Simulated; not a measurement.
# Ge_Li (−1) in a 54-atom cell of LiF (Fm-3m)

One charge state (−1) of a substitutional impurity in LiF (Fm-3m), run in a cell of 54 host atoms with 1 Li taken out and 1 Ge put in.

Method: plane-wave PAW DFT, PBEsol; relaxation and single points of a defect supercell at fixed charge in a uniform background.

**1. Starting point**

The cell holds 54 atoms: 26 Li, 27 F and 1 Ge. Cell: a = 8.499 Å, b = 8.499 Å, c = 8.499 Å, α = 60.0°, β = 60.0°, γ = 60.0°. It derives from LiF (space group Fm-3m). Nearest the centre at fractional (0.667, 0.667, 0.333): Ge51 at 0.00 Å, F28 at 2.00 Å, F34 at 2.00 Å, F32 at 2.00 Å, F44 at 2.00 Å, F46 at 2.00 Å, F50 at 2.00 Å, Li13 at 2.83 Å. The cell carries charge −1.

Known beforehand: the electronic dielectric constant, 2.09, and the static one, 9.46, from a response run on this crystal (DFPT, PBEsol) at that run's own cell.

The cell's shortest repeat is 8.5 Å.

**2. Geometry, PBEsol**

Random displacements of about 0.05 Å break the site symmetry at the start, so that the relaxation can reach a distorted minimum if there is one. Forces are taken at one point at (¼, ¼, ¼). The cell holds 1 electron more than the neutral one, with a uniform background that keeps it neutral on the whole.

File qm1.relax/input.yaml:

```yaml
crystal:
  lattice:
    - [0.0, 6.00988155, 6.00988155]
    - [6.00988155, 0.0, 6.00988155]
    - [6.00988155, 6.00988155, 0.0]
  atoms:
    - { symbol: Li, position: [0.0, 0.0, 0.0] }
    - { symbol: F, position: [0.16666667, 0.16666667, 0.16666667] }
    - { symbol: Li, position: [0.0, 0.0, 0.33333333] }
    - { symbol: F, position: [0.16666667, 0.16666667, 0.5] }
    - { symbol: Li, position: [0.0, 0.0, 0.66666667] }
    - { symbol: F, position: [0.16666667, 0.16666667, 0.83333333] }
    - { symbol: Li, position: [0.0, 0.33333333, 0.0] }
    - { symbol: F, position: [0.16666667, 0.5, 0.16666667] }
    - { symbol: Li, position: [0.0, 0.33333333, 0.33333333] }
    - { symbol: F, position: [0.16666667, 0.5, 0.5] }
    - { symbol: Li, position: [0.0, 0.33333333, 0.66666667] }
    - { symbol: F, position: [0.16666667, 0.5, 0.83333333] }
    - { symbol: Li, position: [0.0, 0.66666667, 0.0] }
    - { symbol: F, position: [0.16666667, 0.83333333, 0.16666667] }
    - { symbol: Li, position: [0.0, 0.66666667, 0.33333333] }
    - { symbol: F, position: [0.16666667, 0.83333333, 0.5] }
    - { symbol: Li, position: [0.0, 0.66666667, 0.66666667] }
    - { symbol: F, position: [0.16666667, 0.83333333, 0.83333333] }
    - { symbol: Li, position: [0.33333333, 0.0, 0.0] }
    - { symbol: F, position: [0.5, 0.16666667, 0.16666667] }
    - { symbol: Li, position: [0.33333333, 0.0, 0.33333333] }
    - { symbol: F, position: [0.5, 0.16666667, 0.5] }
    - { symbol: Li, position: [0.33333333, 0.0, 0.66666667] }
    - { symbol: F, position: [0.5, 0.16666667, 0.83333333] }
    - { symbol: Li, position: [0.33333333, 0.33333333, 0.0] }
    - { symbol: F, position: [0.5, 0.5, 0.16666667] }
    - { symbol: Li, position: [0.33333333, 0.33333333, 0.33333333] }
    - { symbol: F, position: [0.5, 0.5, 0.5] }
    - { symbol: Li, position: [0.33333333, 0.33333333, 0.66666667] }
    - { symbol: F, position: [0.5, 0.5, 0.83333333] }
    - { symbol: Li, position: [0.33333333, 0.66666667, 0.0] }
    - { symbol: F, position: [0.5, 0.83333333, 0.16666667] }
    - { symbol: Li, position: [0.33333333, 0.66666667, 0.33333333] }
    - { symbol: F, position: [0.5, 0.83333333, 0.5] }
    - { symbol: Li, position: [0.33333333, 0.66666667, 0.66666667] }
    - { symbol: F, position: [0.5, 0.83333333, 0.83333333] }
    - { symbol: Li, position: [0.66666667, 0.0, 0.0] }
    - { symbol: F, position: [0.83333333, 0.16666667, 0.16666667] }
    - { symbol: Li, position: [0.66666667, 0.0, 0.33333333] }
    - { symbol: F, position: [0.83333333, 0.16666667, 0.5] }
    - { symbol: Li, position: [0.66666667, 0.0, 0.66666667] }
    - { symbol: F, position: [0.83333333, 0.16666667, 0.83333333] }
    - { symbol: Li, position: [0.66666667, 0.33333333, 0.0] }
    - { symbol: F, position: [0.83333333, 0.5, 0.16666667] }
    - { symbol: Li, position: [0.66666667, 0.33333333, 0.33333333] }
    - { symbol: F, position: [0.83333333, 0.5, 0.5] }
    - { symbol: Li, position: [0.66666667, 0.33333333, 0.66666667] }
    - { symbol: F, position: [0.83333333, 0.5, 0.83333333] }
    - { symbol: Li, position: [0.66666667, 0.66666667, 0.0] }
    - { symbol: F, position: [0.83333333, 0.83333333, 0.16666667] }
    - { symbol: Ge, position: [0.66666667, 0.66666667, 0.33333333] }
    - { symbol: F, position: [0.83333333, 0.83333333, 0.5] }
    - { symbol: Li, position: [0.66666667, 0.66666667, 0.66666667] }
    - { symbol: F, position: [0.83333333, 0.83333333, 0.83333333] }
  host:
    repeats: [3, 3, 3]
    atoms:
      - { symbol: Li, position: [0.0, 0.0, 0.0] }
      - { symbol: F, position: [0.5, 0.5, 0.5] }
total_charge: -1
basis:
  ecutwfc: 420
  xc_grid: 2
hamiltonian:
  xc: pbesol
  pseudopotentials: { kind: paw, paw: { folder: soft_1 }, xc_functional: pbe }
kpoints:
  mp_grid: { grid: [1, 1, 1], shift: [0.25, 0.25, 0.25] }
scf:
  occupations: { method: fixed }
  max_iter: 60
output:
  forces: true
  charged_corrections:
    epsilon: 2.09
    static_epsilon: 9.46
    defect_position: [0.666667, 0.666667, 0.333333]
relax:
  f_tol: 0.02
  max_steps: 80
  random_displacement: { amplitude: 0.05, seed: 9432 }
checkpoint:
  write: "../qm1.relax.run"
  compress: false
  write_wavefunctions: true
  write_every: 100000
```

Started as:

```console
dft run input.yaml --threads 4 --pin off --max-ram 7536MiB --backend cpu --events-out ev --progress --plain --runs-dir out
```

Numbers of over 12 decimals in the logs are rounded to 6 here.

The program printed:

```text
[... repeated set-up lines and file paths are left out, and long positions are rounded to six places ...]
Engine: dft, aarch64-unknown-linux-gnu
Pseudopotentials: kind: paw
Pseudopotential: Li, paw, valence charge 3, recommended cutoff 420 eV (normal), soft_1/Li.paw
Pseudopotential: F, paw, valence charge 7, recommended cutoff 420 eV (normal), soft_1/F.paw
Pseudopotential: Ge, paw, valence charge 14, recommended cutoff 420 eV (normal), soft_1/Ge.paw
Functional definition: PBEsol
  exchange = pbesol_x
  correlation = pbesol_c
Crystal: 54 atoms, lattice volume = 434.138 Å³
Basis set: ecut = 420 eV, 8441 PW (Γ), exchange–correlation on 120×120×120 points (8 copies of the dense FFT grid, shifted against one another)
Bands: 195, of which v1, the nominal top of the filled ones, is band 141 counted from 1 (140 counted from 0)
Symmetry: 1 space group operations
k-points: 1
Non-local potential: Li, projectors of the file, l = 0: 3, l = 1: 2, l = 2: 1
Non-local potential: F, projectors of the file, l = 0: 2, l = 1: 2, l = 2: 1
Non-local potential: Ge, projectors of the file, l = 0: 2, l = 1: 2, l = 2: 3, l = 3: 1
PAW form: soft (Blöchl's): semilocal exchange-correlation on the pseudo side does not see the compensation charge
PAW frozen core: F, regenerated for the run's functional, and the local potential with it (the file was generated under x = pbe(κ = 0.804, μ = 0.219515), c = pbe(β = 0.066725))
PAW frozen core: Ge, regenerated for the run's functional, and the local potential with it (the file was generated under x = pbe(κ = 0.804, μ = 0.219515), c = pbe(β = 0.066725))
PAW one-centre angular grid: Li, 110 points (default); XC on 64 Gauss nodes
PAW one-centre angular grid: F, 110 points (default); XC on 64 Gauss nodes
PAW one-centre angular grid: Ge, 590 points (default); XC on 64 Gauss nodes
Initial density: superposition of atomic densities (chi_scale 0.1, normalization cell, long waves kept (reshape's long-wave potential 0.54 eV rms))
Initial wavefunctions: pseudopotential atomic-orbital guess
Functional: x = pbesol(κ = 0.804, μ = 0.123457), c = pbesol(β = 0.046)
SCF iter   1: F=—  HF=-31213.883626 eV  |F-HF|=—  |Δ(HF+E_count)|=         —  Δρ=9.21e-2  dr2=3.78e1  ethr=3.10e-3  ⟨swp⟩=4.0  Hψ=617  notcnv=0  defer=52
preconditioner: auto → Resta (q_TF=auto, 2.539 Å⁻¹)  ε∞=3.5  [insulator: Δε(μ)=0.178 eV  Ē_g=14.667 eV  n_scr=112 (ndim 8)  ℏωp=23.0 eV  f_vac=0.000  ε∞_Penn≈3.5]
SCF iter   2: F=—  HF=-31206.099716 eV  |F-HF|=—  |Δ(HF+E_count)|=    7.78e0  Δρ=3.98e-2  dr2=4.84e0  ethr=3.10e-3  ⟨swp⟩=3.0  Hψ=329  notcnv=0  defer=48
SCF iter   3: F=—  HF=-31205.828860 eV  |F-HF|=—  |Δ(HF+E_count)|=   2.71e-1  Δρ=1.91e-2  dr2=1.16e0  ethr=1.72e-3  ⟨swp⟩=2.0  Hψ=321  notcnv=0  defer=51
SCF iter   4: F=—  HF=-31205.785146 eV  |F-HF|=—  |Δ(HF+E_count)|=   4.37e-2  Δρ=8.59e-3  dr2=2.70e-1  ethr=4.11e-4  ⟨swp⟩=2.0  Hψ=321  notcnv=0  defer=51
SCF iter   5: F=—  HF=-31205.780363 eV  |F-HF|=—  |Δ(HF+E_count)|=   4.78e-3  Δρ=3.86e-3  dr2=5.70e-2  ethr=9.58e-5  ⟨swp⟩=3.0  Hψ=265  notcnv=0  defer=52
SCF iter   6: F=—  HF=-31205.782502 eV  |F-HF|=—  |Δ(HF+E_count)|=   2.14e-3  Δρ=1.43e-3  dr2=7.62e-3  ethr=2.02e-5  ⟨swp⟩=2.0  Hψ=261  notcnv=0  defer=52
SCF iter   7: F=—  HF=-31205.784033 eV  |F-HF|=—  |Δ(HF+E_count)|=   1.53e-3  Δρ=8.57e-4  dr2=3.14e-3  ethr=2.70e-6  ⟨swp⟩=2.0  Hψ=312  notcnv=0  defer=52
SCF iter   8: F=—  HF=-31205.783714 eV  |F-HF|=—  |Δ(HF+E_count)|=   3.19e-4  Δρ=2.04e-4  dr2=1.94e-4  ethr=1.11e-6  ⟨swp⟩=2.0  Hψ=265  notcnv=0  defer=52
SCF iter   9: F=—  HF=-31205.783747 eV  |F-HF|=—  |Δ(HF+E_count)|=   3.34e-5  Δρ=1.03e-4  dr2=4.30e-5  ethr=6.88e-8  ⟨swp⟩=2.0  Hψ=263  notcnv=0  defer=52
SCF iter  10: F=-31205.783743 eV  HF=-31205.783746 eV  |F-HF|=2.94e-6  |Δ(HF+E_count)|=   1.43e-6  Δρ=3.85e-5  dr2=5.40e-6  ethr=3.55e-9  ⟨swp⟩=4.0  Hψ=457  notcnv=0
SCF 1 converged in 10 iterations: F = -31205.783743 eV  dr2 = 5.40e-6
  greatest PAW one-centre occupation: 1.000 electrons in one spin orbital (limit 2), on the Li atom at site 0 (counted from 0), in its partial waves of l = 0
relax step   1: F+E_penalty+E_count = -31205.78374274 eV  Δ(F+E_penalty+E_count) = +0.000e0 eV  max|allowed force component| = 3.953e0 eV/Å  Δτ_max = 0.0000 Å  (10 SCF iters, dr2 threshold 1.00e-5 eV, accepted)
[... the SCF cycles and remarks between the steps are left out from here to the last step ...]
relax step   2: F+E_penalty+E_count = -31208.59301283 eV  Δ(F+E_penalty+E_count) = -2.809e0 eV  max|allowed force component| = 2.713e0 eV/Å  Δτ_max = 0.1554 Å  (8 SCF iters, dr2 threshold 1.00e-4 eV, accepted)
relax step   3: F+E_penalty+E_count = -31210.65953041 eV  Δ(F+E_penalty+E_count) = -2.067e0 eV  max|allowed force component| = 8.025e-1 eV/Å  Δτ_max = 0.1966 Å  (7 SCF iters, dr2 threshold 1.00e-4 eV, accepted)
relax step   4: F+E_penalty+E_count = -31210.89086630 eV  Δ(F+E_penalty+E_count) = -2.313e-1 eV  max|allowed force component| = 4.797e-1 eV/Å  Δτ_max = 0.2000 Å  (6 SCF iters, dr2 threshold 5.64e-5 eV, accepted)
relax step   5: F+E_penalty+E_count = -31211.02304539 eV  Δ(F+E_penalty+E_count) = -1.322e-1 eV  max|allowed force component| = 1.104e-1 eV/Å  Δτ_max = 0.0647 Å  (5 SCF iters, dr2 threshold 2.01e-5 eV, accepted)
relax step   6: F+E_penalty+E_count = -31211.03708851 eV  Δ(F+E_penalty+E_count) = -1.404e-2 eV  max|allowed force component| = 5.884e-2 eV/Å  Δτ_max = 0.0139 Å  (6 SCF iters, dr2 threshold 7.62e-7 eV, accepted)
relax step   7: F+E_penalty+E_count = -31211.04597573 eV  Δ(F+E_penalty+E_count) = -8.887e-3 eV  max|allowed force component| = 4.970e-2 eV/Å  Δτ_max = 0.0214 Å  (7 SCF iters, accepted)
relax step   8: F+E_penalty+E_count = -31211.04589399 eV  Δ(F+E_penalty+E_count) = +8.175e-5 eV  max|allowed force component| = 1.333e-1 eV/Å  Δτ_max = 0.0528 Å  (7 SCF iters, dr2 threshold 7.01e-7 eV, rejected (line search))
relax step   9: F+E_penalty+E_count = -31211.05261342 eV  Δ(F+E_penalty+E_count) = -6.638e-3 eV  max|allowed force component| = 4.684e-2 eV/Å  Δτ_max = 0.0256 Å  (7 SCF iters, accepted)
relax step  10: F+E_penalty+E_count = -31211.06829498 eV  Δ(F+E_penalty+E_count) = -1.568e-2 eV  max|allowed force component| = 1.842e-1 eV/Å  Δτ_max = 0.0998 Å  (8 SCF iters, dr2 threshold 1.57e-6 eV, accepted)
relax step  11: F+E_penalty+E_count = -31211.08003435 eV  Δ(F+E_penalty+E_count) = -1.174e-2 eV  max|allowed force component| = 1.267e-1 eV/Å  Δτ_max = 0.0257 Å  (4 SCF iters, dr2 threshold 3.01e-5 eV, accepted)
relax step  12: F+E_penalty+E_count = -31211.09253287 eV  Δ(F+E_penalty+E_count) = -1.250e-2 eV  max|allowed force component| = 1.732e-1 eV/Å  Δτ_max = 0.1527 Å  (7 SCF iters, dr2 threshold 7.61e-6 eV, accepted)
relax step  13: F+E_penalty+E_count = -31211.00382372 eV  Δ(F+E_penalty+E_count) = +8.871e-2 eV  max|allowed force component| = 8.523e-1 eV/Å  Δτ_max = 0.2000 Å  (7 SCF iters, dr2 threshold 1.42e-5 eV, rejected (line search))
relax step  14: F+E_penalty+E_count = -31211.14449247 eV  Δ(F+E_penalty+E_count) = -5.196e-2 eV  max|allowed force component| = 1.703e-1 eV/Å  Δτ_max = 0.0980 Å  (9 SCF iters, accepted)
relax step  15: F+E_penalty+E_count = -31211.18697802 eV  Δ(F+E_penalty+E_count) = -4.249e-2 eV  max|allowed force component| = 3.825e-1 eV/Å  Δτ_max = 0.0961 Å  (6 SCF iters, dr2 threshold 2.80e-5 eV, accepted)
relax step  16: F+E_penalty+E_count = -31211.22771218 eV  Δ(F+E_penalty+E_count) = -4.073e-2 eV  max|allowed force component| = 4.026e-1 eV/Å  Δτ_max = 0.1456 Å  (6 SCF iters, dr2 threshold 1.00e-4 eV, accepted)
relax step  17: F+E_penalty+E_count = -31211.33180091 eV  Δ(F+E_penalty+E_count) = -1.041e-1 eV  max|allowed force component| = 8.350e-2 eV/Å  Δτ_max = 0.1593 Å  (6 SCF iters, dr2 threshold 1.00e-4 eV, accepted)
relax step  18: F+E_penalty+E_count = -31211.34012990 eV  Δ(F+E_penalty+E_count) = -8.329e-3 eV  max|allowed force component| = 5.803e-2 eV/Å  Δτ_max = 0.0634 Å  (7 SCF iters, dr2 threshold 4.36e-7 eV, accepted)
relax step  19: F+E_penalty+E_count = -31211.34120893 eV  Δ(F+E_penalty+E_count) = -1.079e-3 eV  max|allowed force component| = 5.339e-2 eV/Å  Δτ_max = 0.0215 Å  (7 SCF iters, accepted)
relax step  20: F+E_penalty+E_count = -31211.34305571 eV  Δ(F+E_penalty+E_count) = -1.847e-3 eV  max|allowed force component| = 1.477e-2 eV/Å  Δτ_max = 0.0213 Å  (6 SCF iters, dr2 threshold 1.38e-6 eV, accepted)
iter 1 solved again at ethr=1.15e-10 eV; its pass at ethr=3.10e-3 eV (dr2=3.25e-7 eV) is discarded
SCF iter   1: F=—  HF=-31211.343188 eV  |F-HF|=—  |Δ(HF+E_count)|=         —  Δρ=1.07e-5  dr2=3.25e-7  ethr=1.15e-10  ⟨swp⟩=1.0  Hψ=454  notcnv=0  defer=47
SCF iter   2: F=—  HF=-31211.343056 eV  |F-HF|=—  |Δ(HF+E_count)|=   1.33e-4  Δρ=3.11e-6  dr2=4.06e-8  ethr=3.55e-11  ⟨swp⟩=2.0  Hψ=552  notcnv=0
SCF iter   3: F=-31211.343056 eV  HF=-31211.343056 eV  |F-HF|=2.90e-9  |Δ(HF+E_count)|=   4.34e-9  Δρ=1.63e-6  dr2=1.57e-8  ethr=1.44e-11  ⟨swp⟩=1.0  Hψ=482  notcnv=0
SCF 21 converged in 3 iterations: F = -31211.343056 eV  dr2 = 1.57e-8
relax step  21: F+E_penalty+E_count = -31211.34305589 eV  Δ(F+E_penalty+E_count) = -1.832e-7 eV  max|allowed force component| = 1.480e-2 eV/Å  Δτ_max = 0.0000 Å  (3 SCF iters, accepted)
NSCF: frozen V_eff on 1 k-points
the band table was solved once a step of the walk had ended and its energy, with any forces and stress, was formed, with the checks that follow a solve (916 applications of the Hamiltonian). They found nothing against the state; [...]
SCF converged after 3 iterations
Free energy (F): -31211.343056 eV
Harris-Foulkes:  -31211.343056 eV  (|F-HF|=2.90e-9)
Internal energy: -31211.343056 eV  (E = F + TS)
E sigma→0 (E₀):  -31211.343056 eV
Fermi energy:    7.978865 eV
--- Per-component energies (eV) ---
  E_band       = -3114.474528
  E_kinetic    = 5931.430240
  E_local      = -19388.696770  (includes V_loc(G=0)·N_el)
  E_nonlocal   = 2081.242819
  E_hartree    = 7004.098614
  E_xc         = -2393.500943
  E_vxc        = -3065.553158  (∫ρ·V_xc dr)
  E_paw        = -7911.663901  (= ΣΔE_a)
  E_vpaw       = -2681.120513  (= ΣTr[D̂ρ^β])
  E_aug_tail   = 0.026017  (compensation charges beyond the density's cutoff)
  E_ewald      = -16536.343022
  E_core_change = 2.063890  (= ΣΔE_core)
  E_smearing   = -0.000000  (= −TS)
  E_closure    = -0.000000  (closes the sum)
  E_deformation_potential = -16.142077  (in the stress; not in F)
  Σ components = -31211.343056   (vs F -31211.343056, Δ=0.00e0)
--- Forces (eV/Å), atoms counted from 1 ---
  atom   1  Li     0.00132930     0.00224928     0.00033707
  atom   2  F      0.00193886    -0.00043078     0.00100848
  [... 25 atoms left out ...]
  atom  28  F     -0.01090264    -0.00603990     0.00305998
  [... 3 atoms left out ...]
  atom  32  F     -0.00725202    -0.00203755    -0.00658990
  [... 1 atom left out ...]
  atom  34  F     -0.00338228     0.00868032     0.00965781
  atom  35  Li    -0.00223077    -0.00420722    -0.00015483
  [... 8 atoms left out ...]
  atom  44  F      0.00389016    -0.00331465    -0.00784477
  [... 1 atom left out ...]
  atom  46  F      0.00931164    -0.00536899     0.00553806
  atom  47  Li    -0.00333787    -0.00244031    -0.00070520
  [... 2 atoms left out ...]
  atom  50  F      0.01059112     0.00530639    -0.00816934
  atom  51  Ge     0.00007068     0.00867116    -0.00052713
  [... 1 atom left out ...]
  atom  53  Li     0.00018927     0.00039250     0.00218472
  [... 1 atom left out ...]
  max |Σ_I F_I| component: 5.87e-5 eV/Å
--- Charged-cell corrections in eV (Makov–Payne, q = -1.000 e, ε = 9.460) ---
  F (periodic)     = -31211.343056  (uncorrected; the corrections below are reported, never added to it)
  E_corr1          = +0.290309  (monopole, q²α_M/2εL)
  F Makov-Payne    = -31211.052747  (F + E_corr1; no measured alignment; for a localised charge, not one spread in a band: unchecked)
  no potential alignment in this run, which stands beside a crystal: run the host's input off dft write-host-input, and read the two finished runs by dft place-levels (neither reads a slab, a wire or a sheet, whose cell leaves a vacuum)
--- Band table (eV) ---
  k-point 0: bands = ["-39.0029", "-38.9378", "-38.8738", "-38.8577", [... 187 left out ...] "18.9444", "19.0031", "19.0063", "19.3042"]
--- Relaxed structure (21 steps of the walk, 19 accepted, 0 SCFs on fresh bases) ---
  F+E_penalty+E_count = -31211.34305589 eV   max|allowed force component| = 1.480e-2 eV/Å
  atoms:
    - { symbol: Li, position: [0.007758, 0.007554, -0.002574] }
    - { symbol: F, position: [0.165922, 0.165796, 0.171167] }
    [... 25 atoms left out ...]
    - { symbol: F, position: [0.477233, 0.477017, 0.570107] }
    [... 3 atoms left out ...]
    - { symbol: F, position: [0.477447, 0.901237, 0.145390] }
    [... 1 atom left out ...]
    - { symbol: F, position: [0.463850, 0.860334, 0.529010] }
    - { symbol: Li, position: [0.327213, 0.673238, 0.675760] }
    [... 8 atoms left out ...]
    - { symbol: F, position: [0.900748, 0.477166, 0.145333] }
    [... 1 atom left out ...]
    - { symbol: F, position: [0.860517, 0.463798, 0.528972] }
    - { symbol: Li, position: [0.673475, 0.327184, 0.675652] }
    [... 2 atoms left out ...]
    - { symbol: F, position: [0.860756, 0.860511, 0.132220] }
    - { symbol: Ge, position: [0.638061, 0.638476, 0.306992] }
    [... 1 atom left out ...]
    - { symbol: Li, position: [0.663723, 0.663656, 0.644753] }
    [... 1 atom left out ...]
```

Elapsed: 58 s, on 4 threads of Arm Neoverse V2, shared host; peak memory 0.85 GiB; 3.5 min of CPU time.

Relaxation path:

| step | energy less that of the first step (eV) | largest force component (eV/Å) |
| --- | --- | --- |
| 1 | 0.0000 | 3.9532 |
| 2 | -2.8093 | 2.7127 |
| 3 | -4.8758 | 0.8025 |
| 4 | -5.1071 | 0.4797 |
| 5 | -5.2393 | 0.1104 |
| 6 | -5.2533 | 0.0588 |
| 7 | -5.2622 | 0.0497 |
| 8 | -5.2622 | 0.1333 |
| 9 | -5.2689 | 0.0468 |
| 10 | -5.2846 | 0.1842 |
| 11 | -5.2963 | 0.1267 |
| 12 | -5.3088 | 0.1732 |
| 13 | -5.2201 | 0.8523 |
| 14 | -5.3607 | 0.1703 |
| 15 | -5.4032 | 0.3825 |
| 16 | -5.4440 | 0.4026 |
| 17 | -5.5481 | 0.0835 |
| 18 | -5.5564 | 0.0580 |
| 19 | -5.5575 | 0.0534 |
| 20 | -5.5593 | 0.0148 |
| 21 | -5.5593 | 0.0148 |

Relaxation steps 8, 13 were tried and not accepted.

The atoms that moved most (Å, from the sites as typed, ahead of the random displacement, the mean shift of all atoms taken out):

| atom | dx | dy | dz | length |
| --- | --- | --- | --- | --- |
| Ge51 | -0.331 | -0.334 | -0.334 | 0.577 |
| F28 | 0.280 | 0.280 | -0.268 | 0.478 |
| F32 | 0.277 | -0.268 | 0.280 | 0.476 |
| F44 | -0.269 | 0.273 | 0.275 | 0.471 |
| F50 | -0.047 | -0.046 | 0.335 | 0.342 |
| F34 | 0.333 | -0.047 | -0.048 | 0.340 |
| F46 | -0.047 | 0.333 | -0.047 | 0.340 |
| F26 | -0.161 | -0.161 | -0.162 | 0.280 |

The largest force component ends at 0.0148 eV/Å, within the tolerance of 0.02 eV/Å. The energy fell by 5.56 eV, counted from the randomly displaced start.

Neighbours of Ge51 at the end:

| atom | distance (Å) |
| --- | --- |
| F32 | 2.120 |
| F28 | 2.122 |
| F44 | 2.123 |
| Li33 | 2.552 |
| Li49 | 2.552 |
| Li45 | 2.553 |
| F34 | 2.698 |
| F46 | 2.701 |
| F50 | 2.703 |

(Continued in part 2 of 2.)

[Logs are printed without paths, hosts, clocks, repeated set-up lines and the standing remarks that a program may print on its own settings, such as how far it seeks lower states.]

[Hosts, paths, dates, database ids (printed as entryN), source tags and the programs' standing remarks are cut or masked in the printed files.]

[A defect's name tells the site on which it was built; relaxed atoms can leave that site.]

[For some hosts the program warned that the k-mesh of the response run may be too coarse for force constants and the static dielectric constant; such warnings are not shown here.]
